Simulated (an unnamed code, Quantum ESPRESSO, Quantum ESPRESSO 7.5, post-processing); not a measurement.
**Ru(0001), 4 layers against a metal electrode**

How does the Fermi level of Ru(0001), 4 layers move as charge is added against a counter-electrode?

Program: Quantum ESPRESSO 7.5. Level of theory: plane-wave DFT, LDA, GBRV ultrasoft pseudopotentials (geometry by the unnamed code with PAW datasets; geometry under PBE). Results are calculated unless marked as measured.

Experimental background.

“Anisotropic work function of elemental crystals” (2019, arxiv:1902.07811) quotes from earlier work for Ru (polycrystalline sample, no single face): work function, loosely compared (polycrystalline sample, no single face) 4.7 eV.

Report form: the programs' logs are mostly left out.

**1. The structure**

The cell holds 4 atoms: 4 Ru. Cell: a = 2.700 Å, b = 2.700 Å, c = 21.415 Å, α = 90.0°, β = 90.0°, γ = 60.0°. It derives from Ru. Vacuum lies along c.

**2. Geometry from the unnamed code**

The geometry comes first, from a plane-wave PAW code, so that the later runs on this slab share one structure.

File input.yaml:

```yaml
crystal:
  lattice:
    - [2.7, 0.0, 0.0]
    - [1.35, 2.3382685902, 0.0]
    - [0.0, 0.0, 21.4152]
  atoms:
    - { symbol: Ru, position: [0.6666666667, 0.6666666667, 0.3502185364] }
    - { symbol: Ru, position: [0.0, 0.0, 0.4500728455] }
    - { symbol: Ru, position: [0.6666666667, 0.6666666667, 0.5499271545] }
    - { symbol: Ru, position: [0.0, 0.0, 0.6497814636] }
kpoints:
  mp_grid: { grid: [12, 12, 1] }
hamiltonian:
  xc: pbe
scf:
  occupations: { method: fermi_dirac, width: 0.1 }
  convergence: { dr2_threshold: 1.0e-08 }
efield:
  axis: 3
  dipole_correction: true
  ramp_position: 0.97
  ramp_width: 0.04
relax:
  f_tol: 0.01
  constraints: [{ sites: [0, 1] }]
output:
  write_potential: true
  write_density: true
  volumetric_format: npy
```

Started as:

```sh
dft run input.yaml --threads 4 --pin off --max-ram 8192MiB --backend cpu --events-out ev --progress --plain --runs-dir out
```

Wall time 7.6 s (4 threads of Arm Neoverse V2, shared host); peak memory 0.43 GiB.

Relaxation path:

| step | energy less that of the first step (eV) | largest force component (eV/Å) |
| --- | --- | --- |
| 1 | 0.0000 | 0.5365 |
| 2 | -0.0100 | 0.2640 |
| 3 | -0.0132 | 0.0173 |
| 4 | -0.0132 | 0.0011 |

The atoms that moved most (Å):

| atom | dx | dy | dz | length |
| --- | --- | --- | --- | --- |
| Ru4 | 0.000 | 0.000 | -0.035 | 0.035 |
| Ru3 | 0.000 | 0.000 | 0.018 | 0.018 |

Final coordinates:

```xyz
4
Lattice="2.7000 0.0000 0.0000 1.3500 2.3383 0.0000 0.0000 0.0000 21.4152" Properties=species:S:1:pos:R:3
Ru    2.7000    1.5588    7.5000
Ru    0.0000    0.0000    9.6384
Ru    2.7000    1.5588   11.7944
Ru    0.0000    0.0000   13.8803
```

The relaxation lowers the energy by 3 meV an atom. Held were the atoms numbered 1 and 2; the forces quoted are those on the free ones.

This step gave:

| Quantity | Value |
| --- | --- |
| free energy | -23512.7310 eV |
| energy at zero smearing | -23512.6524 eV |
| smearing term TS | 0.1572 eV |
| Fermi energy | 6.488 eV |
| symmetry operations | 6 |
| work function of the upper face | 5.047 eV |
| work function of the lower face | 5.076 eV |
| dipole along the normal | 0.001033 e·Å |

**3. Ground state: charge -0.0189 e**

ESM with bc3 puts vacuum below and a metal electrode at the cell's upper end, z = c/2, which holds the counter charge and sets the zero of potential. tot_charge counts missing electrons, so a negative value adds electrons. The energies and forces that the log prints for charged cells are not used here.

Level of this step: plane-wave DFT, LDA, GBRV ultrasoft pseudopotentials (Quantum ESPRESSO 7.5).

File q0.in:

```
&control
  prefix = 'q0'
  outdir = './out'
  pseudo_dir = './pseudo'
  calculation = 'scf'
  tprnfor = .true.
/
&system
  ibrav = 0
  nat = 4
  ntyp = 1
  ecutwfc = 40
  ecutrho = 200
  occupations = 'smearing'
  smearing = 'mv'
  degauss = 0.02
  assume_isolated = 'esm'
  esm_bc = 'bc3'
  tot_charge = -0.0189
/
&electrons
  conv_thr = 1e-08
  mixing_beta = 0.4
  electron_maxstep = 120
  mixing_mode = 'local-TF'
/
ATOMIC_SPECIES
  Ru  101.0700  ru_lda_v1.2.uspp.F.UPF
CELL_PARAMETERS angstrom
  2.69999999998962 0.00000000000000 0.00000000000000
  1.34999999999481 2.33826859020899 0.00000000000000
  0.00000000000000 0.00000000000000 21.41520000000000
ATOMIC_POSITIONS crystal
  Ru  0.666666666667 0.666666666667 -0.032226133169
  Ru  0.000000000000 0.000000000000 0.067628175931
  Ru  0.666666666667 0.666666666667 0.168306142572
  Ru  -0.000000000000 -0.000000000000 0.265705157414
K_POINTS automatic
  12 12 1 0 0 0
```

Started as:

```sh
OMP_NUM_THREADS=1 mpirun -n 4 pw.x -nk 4 -in q0.in > q0.out
```

Numbers from this step:

| Quantity | Value |
| --- | --- |
| Fermi energy | -3.720 eV |
| vacuum line at the lower end of the cell, over the Fermi level | 5.483 eV |
| slope of the potential above | -0.5378 eV/Å |
| vacuum line at the upper end of the cell, over the Fermi level | 3.721 eV |

The potential energy, planar mean oscillates, so the rows of the table below give means over windows of 1 Å about each position, cut where the curve ends. Its maxima inside the range that stand out by 2 % of the span (Å: eV): 0.3: -1.51, 2.6: -1.59, 4.7: -2.10, 8.0: 4.94. Its minima: -0.7: -48.5, 1.4: -49.0, 3.6: -48.8, 5.7: -48.7.

Electrostatic potential energy of an electron; zero at the Fermi level. Table of potential energy, planar mean by z; means over each step:

| z (Å) | potential energy, planar mean (eV) |
| --- | --- |
| -10 | 5.48 |
| -9 | 5.48 |
| -8 | 5.48 |
| -7 | 5.48 |
| -6 | 5.48 |
| -5 | 5.48 |
| -4 | 5.46 |
| -3 | 5.24 |
| -2 | 2.40 |
| -1 | -28.9 |
| 0 | -12.7 |
| 1 | -23.6 |
| 2 | -18.9 |
| 3 | -16.6 |
| 4 | -26.1 |
| 5 | -12.9 |
| 6 | -28.9 |
| 7 | 2.33 |
| 8 | 4.88 |
| 9 | 4.62 |
| 10 | 4.10 |

The run needed 54 iterations to bring the estimated error under 1e-08 Ry.

Inside the slab this potential holds the local part of the pseudopotentials, which can be repulsive at the nuclei; only its value in the vacuum has a meaning of its own.

Gauss's law asks for a slope of 180.95 q/A = -0.542 eV/Å in the gap; the run gives -0.538.

**4. Self-consistent run: charge -0.0095 e**

The charge is stepped; where the run before has converged, its density is the start.

q1.in, as its differences from the input of step 3:

```diff
@@ -1,3 +1,3 @@
 &control
-  prefix = 'q0'
+  prefix = 'q1'
   outdir = './out'
@@ -18,3 +18,3 @@
   esm_bc = 'bc3'
-  tot_charge = -0.0189
+  tot_charge = -0.0095
 /
@@ -25,2 +25,3 @@
   mixing_mode = 'local-TF'
+  startingpot = 'file'
 /
```

Started as:

```sh
cp -r out/q0.save out/q1.save
OMP_NUM_THREADS=1 mpirun -n 4 pw.x -nk 4 -in q1.in > q1.out
```

Read from the output:

* Fermi energy: -4.566 eV
* vacuum line at the lower end of the cell, over the Fermi level: 5.486 eV
* slope of the potential above: -0.2695 eV/Å
* vacuum line at the upper end of the cell, over the Fermi level: 4.567 eV

The electrode's potential over the Fermi level goes from 3.721 to 4.567 eV, the far face's from 5.483 to 5.486 eV.

**5. Ground state**

q2.in, as its differences from the input of step 4:

```diff
@@ -1,3 +1,3 @@
 &control
-  prefix = 'q1'
+  prefix = 'q2'
   outdir = './out'
@@ -18,3 +18,3 @@
   esm_bc = 'bc3'
-  tot_charge = -0.0095
+  tot_charge = 0.0
 /
```

Started as:

```sh
cp -r out/q1.save out/q2.save
OMP_NUM_THREADS=1 mpirun -n 4 pw.x -nk 4 -in q2.in > q2.out
```

Numbers from this step:

```
Fermi energy                                                   : -5.438 eV
vacuum line at the lower end of the cell, over the Fermi level : 5.483 eV
slope of the potential above                                   : 0.002049 eV/Å
vacuum line at the upper end of the cell, over the Fermi level : 5.438 eV
```

The run needed 29 iterations to bring the estimated error under 1e-08 Ry.

The electrode's potential over the Fermi level goes from 4.567 to 5.438 eV, the far face's from 5.486 to 5.483 eV.

**6. Self-consistent run: charge 0.0095 e**

q3.in, as its differences from the input of step 5:

```diff
@@ -1,3 +1,3 @@
 &control
-  prefix = 'q2'
+  prefix = 'q3'
   outdir = './out'
@@ -18,3 +18,3 @@
   esm_bc = 'bc3'
-  tot_charge = 0.0
+  tot_charge = 0.0095
 /
```

Started as:

```sh
cp -r out/q2.save out/q3.save
OMP_NUM_THREADS=1 mpirun -n 4 pw.x -nk 4 -in q3.in > q3.out
```

Numbers from this step:

* Fermi energy: -6.322 eV
* vacuum line at the lower end of the cell, over the Fermi level: 5.469 eV
* slope of the potential above: 0.2738 eV/Å
* vacuum line at the upper end of the cell, over the Fermi level: 6.322 eV

The electrode's potential over the Fermi level goes from 5.438 to 6.322 eV, the far face's from 5.483 to 5.469 eV.

**7. Ground state: charge 0.0189 e**

q4.in, as its differences from the input of step 6:

```diff
@@ -1,3 +1,3 @@
 &control
-  prefix = 'q3'
+  prefix = 'q4'
   outdir = './out'
@@ -18,3 +18,3 @@
   esm_bc = 'bc3'
-  tot_charge = 0.0095
+  tot_charge = 0.0189
 /
```

Started as:

```sh
cp -r out/q3.save out/q4.save
OMP_NUM_THREADS=1 mpirun -n 4 pw.x -nk 4 -in q4.in > q4.out
```

Numbers from this step:

```
Fermi energy                                                   : -7.210 eV
vacuum line at the lower end of the cell, over the Fermi level : 5.471 eV
slope of the potential above                                   : 0.5429 eV/Å
vacuum line at the upper end of the cell, over the Fermi level : 7.211 eV
```

The electrode's potential over the Fermi level goes from 6.322 to 7.211 eV, the far face's from 5.469 to 5.471 eV.

**8. Ground state: charge 0.0379 e**

q5.in, as its differences from the input of step 7:

```diff
@@ -1,3 +1,3 @@
 &control
-  prefix = 'q4'
+  prefix = 'q5'
   outdir = './out'
@@ -18,3 +18,3 @@
   esm_bc = 'bc3'
-  tot_charge = 0.0189
+  tot_charge = 0.0379
 /
```

Started as:

```sh
cp -r out/q4.save out/q5.save
OMP_NUM_THREADS=1 mpirun -n 4 pw.x -nk 4 -in q5.in > q5.out
```

Numbers from this step:

- Fermi energy: -9.037 eV
- vacuum line at the lower end of the cell, over the Fermi level: 5.467 eV
- slope of the potential above: 1.087 eV/Å
- vacuum line at the upper end of the cell, over the Fermi level: 9.037 eV

The electrode's potential over the Fermi level goes from 7.211 to 9.037 eV, the far face's from 5.471 to 5.467 eV.

Gauss's law asks for a slope of 180.95 q/A = 1.086 eV/Å in the gap; the run gives 1.087.

Each curve counts from the Fermi level of its own run.

The potential energy (potential at -0.0189 e) oscillates, so the rows of the table below give means over windows of 1 Å about each position, cut where the curve ends. Its maxima inside the range that stand out by 2 % of the span (Å: eV): 0.3: -1.51, 2.6: -1.59, 4.7: -2.10, 8.0: 4.94. Its minima: -0.7: -48.5, 1.4: -49.0, 3.6: -48.8, 5.7: -48.7.

The runs together. The potential energy by z; means over each step:

| z (Å) | potential at -0.0189 e (eV) | potential at -0.0095 e (eV) | potential at 0 e (eV) | potential at 0.0095 e (eV) | potential at 0.0189 e (eV) | potential at 0.0379 e (eV) |
| --- | --- | --- | --- | --- | --- | --- |
| -10 | 5.48 | 5.49 | 5.48 | 5.47 | 5.47 | 5.47 |
| -9 | 5.48 | 5.48 | 5.48 | 5.47 | 5.47 | 5.47 |
| -8 | 5.48 | 5.48 | 5.48 | 5.47 | 5.47 | 5.47 |
| -7 | 5.48 | 5.48 | 5.48 | 5.47 | 5.47 | 5.47 |
| -6 | 5.48 | 5.48 | 5.48 | 5.47 | 5.47 | 5.47 |
| -5 | 5.48 | 5.48 | 5.48 | 5.47 | 5.47 | 5.47 |
| -4 | 5.46 | 5.46 | 5.46 | 5.45 | 5.45 | 5.45 |
| -3 | 5.24 | 5.24 | 5.24 | 5.23 | 5.23 | 5.23 |
| -2 | 2.40 | 2.41 | 2.41 | 2.40 | 2.40 | 2.40 |
| -1 | -28.9 | -28.9 | -28.9 | -28.9 | -28.9 | -28.9 |
| 0 | -12.7 | -12.7 | -12.7 | -12.7 | -12.7 | -12.7 |
| 1 | -23.6 | -23.6 | -23.6 | -23.6 | -23.6 | -23.6 |
| 2 | -18.9 | -18.9 | -18.9 | -18.9 | -18.9 | -18.9 |
| 3 | -16.6 | -16.6 | -16.6 | -16.6 | -16.6 | -16.6 |
| 4 | -26.1 | -26.1 | -26.1 | -26.1 | -26.1 | -26.1 |
| 5 | -12.9 | -12.9 | -12.9 | -12.9 | -12.9 | -12.9 |
| 6 | -28.9 | -28.9 | -28.9 | -28.9 | -28.9 | -28.9 |
| 7 | 2.33 | 2.34 | 2.35 | 2.37 | 2.39 | 2.43 |
| 8 | 4.88 | 5.03 | 5.20 | 5.37 | 5.55 | 5.94 |
| 9 | 4.62 | 5.01 | 5.42 | 5.84 | 6.27 | 7.17 |
| 10 | 4.10 | 4.76 | 5.44 | 6.13 | 6.83 | 8.27 |

**9. Potential against charge, and the capacitance**

Read from the output:

| Item | Value |
| --- | --- |
| mean capacitance (straight-line fit) | 2.710 μF/cm² |
| effective gap ε₀/C | 3.267 Å |

The electrode's potential less the Fermi level by charge of the slab:

| charge of the slab (1e13 e/cm²) | electrode's potential less the Fermi level (eV) |
| --- | --- |
| -2.99 | 3.72 |
| -1.50 | 4.57 |
| 0.00 | 5.44 |
| 1.50 | 6.32 |
| 2.99 | 7.21 |
| 6.00 | 9.04 |

Differential capacitance against charge of the slab:

| charge of the slab (1e13 e/cm²) | differential capacitance (μF/cm²) |
| --- | --- |
| -2.25 | 2.82 |
| -0.75 | 2.77 |
| 0.75 | 2.73 |
| 2.25 | 2.69 |
| 4.50 | 2.64 |

**10. SCF with pw.x: constant Fermi level -3.0 eV**

GC-SCF turns the question round: the Fermi level is set (gcscf_mu, against the electrode) and the charge is found.

mu0.in, as its differences from the input of step 8:

```diff
@@ -1,3 +1,3 @@
 &control
-  prefix = 'q5'
+  prefix = 'mu0'
   outdir = './out'
@@ -18,10 +18,14 @@
   esm_bc = 'bc3'
-  tot_charge = 0.0379
+  lgcscf = .true.
+  gcscf_mu = -3.0
+  gcscf_conv_thr = 0.001
 /
 &electrons
-  conv_thr = 1e-08
-  mixing_beta = 0.4
-  electron_maxstep = 120
-  mixing_mode = 'local-TF'
-  startingpot = 'file'
+  conv_thr = 1e-09
+  mixing_beta = 0.2
+  electron_maxstep = 160
+  mixing_mode = 'TF'
+  diagonalization = 'rmm-davidson'
+  diago_rmm_conv = .false.
+  diago_full_acc = .true.
 /
```

Started as:

```sh
OMP_NUM_THREADS=1 mpirun -n 4 pw.x -nk 4 -in mu0.in > mu0.out
```

Numbers from this step:

* Fermi energy: -3.000 eV
* charge found by GC-SCF: -0.02707 e
* vacuum line at the lower end of the cell, over the Fermi level: 5.484 eV
* slope of the potential above: -0.7706 eV/Å
* vacuum line at the upper end of the cell, over the Fermi level: 3.002 eV

The potential energy, planar mean oscillates, so the rows of the table below give means over windows of 2.24 Å about each position, cut where the curve ends. Its maxima inside the range that stand out by 2 % of the span (Å: eV): 0.3: -1.52, 2.6: -1.59, 4.7: -2.10, 7.9: 4.82. Its minima: -0.7: -48.5, 1.4: -49.0, 3.6: -48.8, 5.7: -48.7.

Electrostatic potential energy of an electron; zero at the Fermi level. The potential energy, planar mean by z; means over each step:

z (Å), potential energy, planar mean (eV) and a bar from the least value:
```
    -9.59        5.5 ##############################
    -7.35        5.5 ##############################
    -5.11        5.5 ##############################
    -2.87        4.7 #############################
    -0.63      -18.6 #
     1.61      -19.2 
     3.85      -19.5 
     6.09      -17.5 ##
     8.33        4.5 #############################
    10.57        3.5 ############################
```

Gauss's law asks for a slope of 180.95 q/A = -0.776 eV/Å in the gap; the run gives -0.771.

**11. SCF with pw.x: constant Fermi level -4.0 eV**

mu1.in, as its differences from the input of step 10:

```diff
@@ -1,3 +1,3 @@
 &control
-  prefix = 'mu0'
+  prefix = 'mu1'
   outdir = './out'
@@ -19,3 +19,3 @@
   lgcscf = .true.
-  gcscf_mu = -3.0
+  gcscf_mu = -4.0
   gcscf_conv_thr = 0.001
```

Started as:

```sh
OMP_NUM_THREADS=1 mpirun -n 4 pw.x -nk 4 -in mu1.in > mu1.out
```

The run ended with an error.

(Part 1 of 2 ends here.)

[Logs are printed without paths, hosts, clocks, repeated set-up lines and the standing remarks that a program may print on its own settings, such as how far it seeks lower states.]

[Hosts, paths, dates, database ids (printed as entryN), source tags and the programs' standing remarks are cut or masked in the printed files.]

[Maps of the electrostatic potential energy from the unnamed code leave out the sawtooth potential of an applied field or a dipole correction, so their vacuum need not be flat; planar profiles and work functions include it.]
